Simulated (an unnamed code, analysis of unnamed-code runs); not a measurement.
# The self-interstitial Cl_i (8-fold void) in LiCl (Fm-3m) at charge 0, part 2 of 2

Aim: the structure, spin and electronic states of Cl_i (8-fold void) in LiCl (Fm-3m) with charge 0. The model is a cell of 54 host atoms with 1 Cl put in.

unnamed code; plane-wave PAW DFT, PBE; relaxation and single points of a defect supercell.

So far: The structure; Relaxation, PBE.

### 3. Single point

Level of this step: plane-wave PAW DFT, PBE; single point of a neutral defect supercell on the structure relaxed with PBE; PAW set soft_1 (unnamed code).

Defect states can disperse in a cell of this size, so the energy is taken again at a 2×2×2 shifted mesh, on the relaxed structure. This run also reports how far each state near the gap is spread, and the spin density at the nuclei.

The sampling is now a 2×2×2 shifted mesh.

q0_M1.point/input.yaml reads:

```yaml
crystal:
  checkpoint: "../q0_M1.relax_smeared.run"
  host: checkpoint
basis:
  ecutwfc: 420
  xc_grid: 2
hamiltonian:
  xc: pbe
  pseudopotentials: { kind: paw, paw: { folder: soft_1 } }
kpoints:
  mp_grid: { grid: [2, 2, 2], shift: [0.5, 0.5, 0.5] }
magnetization:
  spin_polarized: true
  initial_magnetization: 1
  spin_locking: { lock_magnetization: hard }
scf:
  occupations: { method: fermi_dirac, width: 0.01 }
  max_iter: 80
output:
  forces: true
  eigenvalues: true
  charged_corrections:
    epsilon: 3.15
    static_epsilon: 9.35
    defect_position: [0.25, 0.916667, 0.25]
  eigenstates: { localisation: true }
  populations: true
  efg: {}
  band_densities: [{ bands: [v1, v1] }, { bands: [c1, c1] }]
  write_density: true
  write_potential: true
  volumetric_format: npy
checkpoint:
  read: "../q0_M1.relax_smeared.run"
  write: "../q0_M1.point.run"
  compress: false
  write_wavefunctions: false
  write_every: 100000
```

The run is started by

```sh
dft run input.yaml --threads 4 --pin off --max-ram 7536MiB --backend cpu --events-out ev --progress --plain --runs-dir out
```

Numbers of over 12 decimals in the logs are rounded to 6 here.

The log of the run:

```text
[...]
crystal.checkpoint: the structure is that of <dir>, a `relax` run, at its step 11: its result, under pbe at a charge of 0 e; 55 atoms read, 0 with a starting moment; crystal.structure_sha256 for this input is
[...]
Crystal: 55 atoms, lattice volume = 921.567 Å³
Basis set: ecut = 420 eV, 18053 PW (Γ), exchange–correlation on 150×150×150 points (8 copies of the dense FFT grid, shifted against one another)
Bands: 194, of which v1, the nominal top of the filled ones, is band 139 counted from 1 (138 counted from 0)
Symmetry: 1 space group operations
[...]
k-points: 4 of 8 (time reversal used)
[...]
Stability of the state it starts from, as read at its close in the collinear treatment: not read negative (Ritz values of 1 − χ₀K, real part plus size of imaginary part, from 0.94 to 1.4, by its mixing steps under no symmetry); [...]
Starting moments: Σ|m| = 1 μB on 55 of 55 sites; this step starts from the density that it was given
[...]
SCF iter   8: F=-35848.298532 eV  HF=-35848.298532 eV  |F-HF|=2.18e-9  |Δ(HF+E_count)|=   2.03e-8  Δρ=4.01e-7 (↑4.01e-7 ↓3.90e-7)  dr2=5.43e-9  dr2_m=1.37e-10  M=1.000 μB ∫|m|=1.070 μB  ethr=3.61e-11  ⟨swp⟩=8.5  Hψ=8034  notcnv=0
SCF 1 converged in 8 iterations: F = -35848.298532 eV  dr2 = 5.43e-9
[...]
SCF converged after 8 iterations
[...]
Magnetization: 1.0000 μB (139.0000 up, 138.0000 down)
Absolute magnetization: 1.0708 μB (∫|ρ↑−ρ↓|, with the PAW one-centre terms)
[...]
Per-site moments (μB) at R_I (Å): [(-3.214040518357574e-5, 0.995026), (-8.240977736040986e-5, 0.994385), (-0.000213212, 1.074173), [... 52 left out ...]
Free energy (F): -35848.298532 eV
[...]
Internal energy: -35848.298532 eV  (E = F + TS)
E sigma→0 (E₀):  -35848.298532 eV
Fermi energy:    3.849903 (↑ 6.151648, ↓ 3.363162) eV
[...]
--- Forces (eV/Å), atoms counted from 1 ---
  atom   1  Li    -0.00099849    -0.01651239    -0.00331422
  atom   2  Cl    -0.01787116     0.02910730    -0.01837916
  atom   3  Li     0.01888640    -0.03987732    -0.01965520
  [... 10 atoms left out ...]
  atom  14  Cl     0.01866077     0.02818934     0.01792996
  [... 1 atom left out ...]
  atom  16  Cl    -0.44447908    -0.00075518     0.44383435
  [... 2 atoms left out ...]
  atom  19  Li    -0.02082632    -0.01601803     0.02008226
  [... 1 atom left out ...]
  atom  21  Li     0.01986942     0.00387923     0.03176642
  [... 10 atoms left out ...]
  atom  32  Cl     0.41018869     0.00302148    -0.41052631
  atom  33  Li    -0.03195800     0.00371555    -0.01962009
  [... 1 atom left out ...]
  atom  35  Li     0.00805188     0.01990274    -0.00743200
  [... 19 atoms left out ...]
  atom  55  Cl     0.08266610     0.04032370    -0.08365441
  max |Σ_I F_I| component: 8.81e-6 eV/Å
--- PAW observables at the nuclei: V_zz in 10²¹ V/m², potentials from the cell's mean, atoms counted from 1 ---
  [... 2 lines on atoms farther from the defect left out ...]
  atom   2  Cl V_zz =    -2.298233   η = 0.0386   by run symmetry: allowed
            electrostatic potential = -1773.352191 V   contact ρ = 24273.748919 e/Å³   contact ρ_s (e/Å³): all electrons -0.011315, valence -0.011442
  atom   3  Li V_zz =    +0.027212   η = 0.8998   by run symmetry: allowed
[...]
atom  14  Cl V_zz =    -2.278210   η = 0.0375   by run symmetry: allowed
[...]
atom  16  Cl V_zz =    +8.266564   η = 0.1833   by run symmetry: allowed
[...]
atom  19  Li V_zz =    +0.026844   η = 0.7269   by run symmetry: allowed
[...]
atom  21  Li V_zz =    -0.062854   η = 0.3519   by run symmetry: allowed
[...]
atom  32  Cl V_zz =    +5.146005   η = 0.0869   by run symmetry: allowed
[...]
atom  33  Li V_zz =    -0.062936   η = 0.3443   by run symmetry: allowed
[...]
atom  35  Li V_zz =    -0.030031   η = 0.9023   by run symmetry: allowed
[...]
atom  55  Cl V_zz =   +17.383339   η = 0.3951   by run symmetry: allowed
[...]
--- Band table (eV; the first three rows and the last of 8) ---
[...]
[... further k-points left out ...]
--- Löwdin populations: 55 sites ---
  site symbol       q [e]    m [muB]
     0     Li      2.3229    -0.0000
     1     Cl      7.6229     0.0001
     2     Li      2.3123    -0.0012
  [... 10 atoms left out ...]
    13     Cl      7.6229     0.0001
  [... 1 atom left out ...]
    15     Cl      7.4396     0.2751
  [... 2 atoms left out ...]
    18     Li      2.3135    -0.0009
  [... 1 atom left out ...]
    20     Li      2.3172    -0.0013
  [... 10 atoms left out ...]
    31     Cl      7.4775     0.2248
    32     Li      2.3173    -0.0013
  [... 1 atom left out ...]
    34     Li      2.3143    -0.0009
  [... 19 atoms left out ...]
    54     Cl      7.3427     0.4084
  spilling = 0.006004 (of n_electrons = 277.000000)
--- Band densities, each state counted as filled ---
  window                                       electrons  max residual (eV)  cut levels
  bands: [v1, v1]                    1.000000 + 1.000000             3.3e-4           0
  bands: [c1, c1]                    1.000000 + 1.000000             4.3e-4           0
```

Wall time 3.9 min (4 threads of Arm Neoverse N1, shared host); peak memory 3.6 GiB.

In the SCF lines HF is the Harris–Foulkes energy and dr2 the Hartree energy of the density residual, in eV; the loop may stop once dr2 is under the threshold and the program's other checks hold. Hψ counts applications of the Hamiltonian.

Under PBE at a 2×2×2 shifted mesh the largest force component on this structure is 0.44 eV/Å, so it isn't at rest in these settings.

States next to the filling edge at the first k-point, on the run's own zero (eigenstates.tsv). The participation number counts the atoms that a state is spread over, of 55; bands count from 0.

| spin | band | energy (eV) | occupation | participation | largest share on | share |
| --- | --- | --- | --- | --- | --- | --- |
| down | 132 | 1.671 | 1.00 | 17.8 | Cl14 | 0.09 |
| down | 133 | 1.719 | 1.00 | 25.9 | Cl14 | 0.09 |
| down | 134 | 1.726 | 1.00 | 22.7 | Cl12 | 0.08 |
| down | 135 | 1.796 | 1.00 | 18.8 | Cl32 | 0.11 |
| down | 136 | 1.881 | 1.00 | 15.0 | Cl2 | 0.13 |
| down | 137 | 2.107 | 1.00 | 5.4 | Cl55 | 0.38 |
| down | 138 | 4.553 | 0.00 | 4.2 | Cl55 | 0.30 |
| down | 139 | 8.337 | 0.00 | 51.2 | Li27 | 0.03 |
| down | 140 | 8.642 | 0.00 | 50.2 | Li27 | 0.03 |
| down | 141 | 8.956 | 0.00 | 47.8 | Li27 | 0.03 |
| down | 142 | 9.008 | 0.00 | 51.1 | Cl10 | 0.03 |
| up | 133 | 1.700 | 1.00 | 27.4 | Cl14 | 0.06 |
| up | 134 | 1.705 | 1.00 | 23.7 | Cl12 | 0.08 |
| up | 135 | 1.764 | 1.00 | 19.1 | Cl36 | 0.10 |
| up | 136 | 1.850 | 1.00 | 16.6 | Cl2 | 0.12 |
| up | 137 | 2.017 | 1.00 | 6.1 | Cl55 | 0.34 |
| up | 138 | 3.963 | 1.00 | 4.3 | Cl55 | 0.26 |
| up | 139 | 8.332 | 0.00 | 51.4 | Li27 | 0.03 |
| up | 140 | 8.641 | 0.00 | 50.2 | Li27 | 0.03 |
| up | 141 | 8.954 | 0.00 | 47.9 | Li27 | 0.03 |
| up | 142 | 8.993 | 0.00 | 50.0 | Li33 | 0.03 |
| up | 143 | 9.018 | 0.00 | 48.9 | Cl54 | 0.04 |

Valence electrons by atom (Löwdin), nearest atoms first, with the excess over far atoms of the same element, which can also hold differences between inequivalent host sites (the log counts sites from 0):

| atom | distance from the centre (Å) | electrons | excess |
| --- | --- | --- | --- |
| Cl55 | 1.13 | 7.343 | -0.272 |
| Li3 | 2.08 | 2.312 | -0.009 |
| Li19 | 2.17 | 2.314 | -0.008 |
| Cl14 | 2.37 | 7.623 | 0.008 |
| Cl2 | 2.38 | 7.623 | 0.008 |
| Li33 | 2.66 | 2.317 | -0.004 |
| Li21 | 2.67 | 2.317 | -0.004 |
| Cl32 | 2.82 | 7.478 | -0.137 |

The largest moments in the atoms' spheres: Cl55 0.32, Cl16 0.22, Cl32 0.18, Cl54 0.09, Li49 0.00, Li37 0.00 μB.

Isotropic hyperfine couplings from the contact spin densities (Fermi contact term with core polarisation, no dipolar part), the largest:

| atom | isotope | distance from the centre (Å) | contact spin density (e/Å³) | A (MHz) |
| --- | --- | --- | --- | --- |
| Cl32 | 35Cl | 2.82 | 0.705 | 45.8 |
| Cl16 | 35Cl | 3.01 | 0.673 | 43.7 |
| Cl54 | 35Cl | 5.53 | 0.551 | 35.8 |
| Cl55 | 35Cl | 1.13 | 0.296 | 19.2 |
| Li21 | 7Li | 2.67 | -0.00446 | -1.1 |
| Li33 | 7Li | 2.66 | -0.00446 | -1.1 |
| Cl2 | 35Cl | 2.38 | -0.0113 | -0.7 |
| Cl14 | 35Cl | 2.37 | -0.0113 | -0.7 |
| Li3 | 7Li | 2.08 | -0.00270 | -0.7 |
| Li49 | 7Li | 4.41 | 0.00243 | 0.6 |

Spin density in the ac plane at fractional y = 0.917, through the centre.

Ten even steps from '0' (-0.004 e/Å³) to '9' (0.077 e/Å³), each cell a mean:
```
0000000000000000001110000000000
0000000000000000000000000000000
0000000000000000000000111000000
0000000000000000000000111000000
0000000000000000000000000010000
0000000000000000000000000121000
0000000000000000000000000011000
1100000000000000000000000000011
3100000000000000000000000000012
2100000000000000000000000000001
0012100000000000000000000000000
0135310000000000000000000000000
0022100000000000000000000000000
0000001210000000000000000000000
0000015751000000000000000000000
0000014860000000000000000000000
0000001100331000000000000000000
0000000004983000000000000000000
0000000002552000000000000000000
0000000000110011100000000000000
0000000000000024200000000000000
0000000000000024200000000000000
0000000000000011001110000000000
0000000000000000012210000000000
```
Columns run along a (10.9 Å), rows up along c (10.9 Å).

Electrostatic potential energy in the ac plane at fractional y = 0.917, through the centre. With pseudopotentials it is smooth inside the atoms' cores, unlike the true potential.

Ten even steps from '_' (-16 eV) to '@' (8 eV), each cell a mean:
```
%%####%%@@@@@@@@@@@@%%####%%%%@@@@@@@@@@@@%%%%%%%%@@@@@@@@@@@@
@@%%%%%%@@@@@@@@@@@@@@@@%%%%@@@@@@@@@@@@@@@@%%%%%%@@@@@@@@@@@@
@@%%##**##@@@@@@@@@@@@@@%%##%%@@@@@@@@@@@@@@%%####%%@@@@@@@@@@
@@%%**....++%%@@@@@@@@@@##==--++%%@@@@@@@@@@%%--..--##@@@@@@@@
@@@@##::____++%%@@@@@@@@%%==____++%%@@@@@@@@%%++..__--%%@@@@@@
%%%%%%##==--++%%%%%%##%%%%##==::==##%%%%%%%%%%%%**==++##%%%%%%
%%%%%%@@%%%%%%%%%%##****##%%%%####%%%%%%##**##%%%%%%%%@@@@@@%%
%%%%%%@@@@@@@@@@@@%%##****%%%%@@@@@@@@%%##****##%%@@@@@@@@@@%%
####%%%%@@@@@@@@@@@@%%%%##%%%%@@@@@@@@@@%%%%##%%%%@@@@@@@@@@%%
++::==##@@@@@@@@@@@@@@@@%%%%@@@@@@@@@@@@@@@@%%%%%%@@@@@@@@@@%%
**..__==%%@@@@@@@@@@@@@@%%####%%@@@@@@@@@@@@%%####%%@@@@@@@@@@
%%**--==##@@@@@@@@@@@@@@##--..--##@@@@@@@@@@%%++::==##@@@@@@@@
%%%%%%%%%%@@@@@@@@@@@@@@%%==____--%%@@@@@@@@%%++..__--%%@@@@@@
####%%@@@@@@@@@@@@%%%%%%%%##==::--##%%%%%%%%%%%%++--==##%%%%%%
++==**%%@@@@%%**++##%%%%%%%%%%%%%%%%%%%%##****%%%%%%%%%%@@%%##
**==++##%%%%##::__..++##%%%%@@@@@@@@@@%%##**++##%%@@@@@@@@@@%%
%%##**##%%@@%%==____..**%%%%@@@@@@@@@@@@@@%%####%%@@@@@@@@@@@@
@@%%%%%%@@@@@@%%++::::++%%@@@@@@@@@@@@@@@@@@%%%%%%@@@@@@@@@@@@
@@@@%%%%%%@@@@@@@@%%##%%@@@@@@@@@@@@@@@@@@@@%%####%%@@@@@@@@@@
@@%%**--==##@@@@@@@@@@@@@@@@@@@@@@@@@@@@@@@@%%++..::**@@@@@@@@
@@%%**..__--##@@@@%%%%@@@@@@##**++##@@@@@@@@%%**..__..##@@@@@@
%%%%%%++::::**%%%%######%%%%##--__::**%%%%%%%%%%**----**%%%%%%
****##%%####%%%%%%##++++##%%%%**::__==##%%##%%%%%%%%%%%%%%%%##
****##%%@@@@@@@@@@%%**++**##%%%%##****##%%####%%%%@@@@@@@@@@%%
```
Columns run along a (10.9 Å; values clipped at the 3rd and 97th percentile), rows up along c (10.9 Å).

Valence density in the ac plane at fractional y = 0.917, through the centre. It is the smooth field of the valence electrons, not physical close to the nuclei.

Values in e/Å³, 13 rows by 16 columns, each cell a mean:
```
0.1 0.1 0.1 0.0 0.0 0.1 0.1 0.1 0.1 0.1 0.1 0.1 0.1 0.1 0.0 0.0
0.2 0.6 0.5 0.1 0.0 0.1 0.4 0.5 0.2 0.0 0.1 0.3 0.7 0.3 0.1 0.0
0.1 0.6 1.1 0.5 0.1 0.1 0.4 1.1 0.7 0.1 0.1 0.3 0.9 0.9 0.2 0.1
0.1 0.1 0.4 0.3 0.1 0.1 0.1 0.3 0.4 0.2 0.1 0.1 0.2 0.4 0.2 0.1
0.4 0.2 0.1 0.1 0.0 0.1 0.1 0.1 0.1 0.1 0.0 0.1 0.1 0.1 0.1 0.2
0.8 0.9 0.2 0.0 0.0 0.1 0.3 0.3 0.1 0.0 0.1 0.2 0.3 0.1 0.1 0.2
0.3 0.6 0.3 0.1 0.0 0.1 0.5 1.1 0.7 0.1 0.1 0.3 0.9 0.7 0.2 0.1
0.1 0.1 0.1 0.3 0.3 0.1 0.2 0.6 0.7 0.2 0.1 0.1 0.4 0.7 0.3 0.1
0.1 0.1 0.1 0.6 1.2 0.7 0.1 0.1 0.1 0.1 0.1 0.1 0.1 0.1 0.1 0.1
0.1 0.2 0.1 0.2 0.8 0.8 0.3 0.1 0.0 0.0 0.1 0.1 0.2 0.1 0.0 0.0
0.2 0.7 0.6 0.2 0.1 0.2 0.2 0.2 0.2 0.1 0.1 0.3 0.8 0.6 0.1 0.1
0.1 0.6 1.0 0.5 0.1 0.0 0.1 0.5 0.9 0.5 0.1 0.1 0.7 1.0 0.4 0.1
0.1 0.1 0.3 0.2 0.1 0.1 0.1 0.2 0.7 0.7 0.2 0.1 0.1 0.2 0.2 0.1
```
Columns run along a (10.9 Å), rows up along c (10.9 Å).

From the caveats of place-levels on the PBE run of this state at a 2×2×2 shifted mesh, each cut to its opening words:

- charge 0 (1 μB): its alignment with the host at atomic sites is doubtful: the mean over the far sites moves by +0.0919 eV from their farther parts to their nearer, more than [...]
- charge 0 (1 μB): its displacements don't fall off away from the defect: farther atoms stand 0.047 Å off the host's places
- charge 0 (1 μB): its moments are held at its close (magnetization.spin_locking), by a field of 0.115 eV a Bohr magneton, and its energy and levels are of the state that this [...]

### 4. What came out

```
charge                                                                 : 0
total moment                                                           : 1.00 μB, locked in the input
energy gained in the first finished relaxation of this state as set up : 6.25 eV, from the start as set up
largest displacement from the places given at the start                : 1.13 Å
neighbours of Cl55                                                     : Li 2.27, Li 2.27, Cl 2.59, Cl 2.63, Li 2.77, Li 3.02 Å
states at the filling edge                                             : highest filled above lowest empty
largest moment in an atom's sphere                                     : 0.32 μB on Cl55
```

What this shows: At charge 0 the cell relaxes by 6.25 eV from its start (a figure that depends in part on that start) in its first finished relaxation; after the last one (PBE) atoms stand up to 1.13 Å from the places given at the start. place-levels (PBE) holds charge 0 at 1 μB, and puts (0/−1) at 2.19 eV above the valence top, with a gap of 6.26 eV. The energy fell by 6.248 eV from the randomly displaced start; against the sites as typed, Cl55 ends farthest off, by 1.13 Å, once the mean shift is taken out. Cl55 ends 1.13 Å from where it was put, so the defect's name tells the start alone. Under PBE at a 2×2×2 shifted mesh, the highest filled level lies above the lowest empty one, over k-points or spin channels, under a smearing of 0.01 eV. Keep in mind: PBE makes the gap too small and tends to spread out bound carriers; force components of up to 0.44 eV/Å remain in a run at the final settings.

[Logs are printed without paths, hosts, clocks, repeated set-up lines and the standing remarks that a program may print on its own settings, such as how far it seeks lower states.]

[Hosts, paths, dates, database ids (printed as entryN), source tags and the programs' standing remarks are cut or masked in the printed files.]

[A defect's name tells the site on which it was built; relaxed atoms can leave that site.]

[For some hosts the program warned that the k-mesh of the response run may be too coarse for force constants and the static dielectric constant; such warnings are not shown here.]
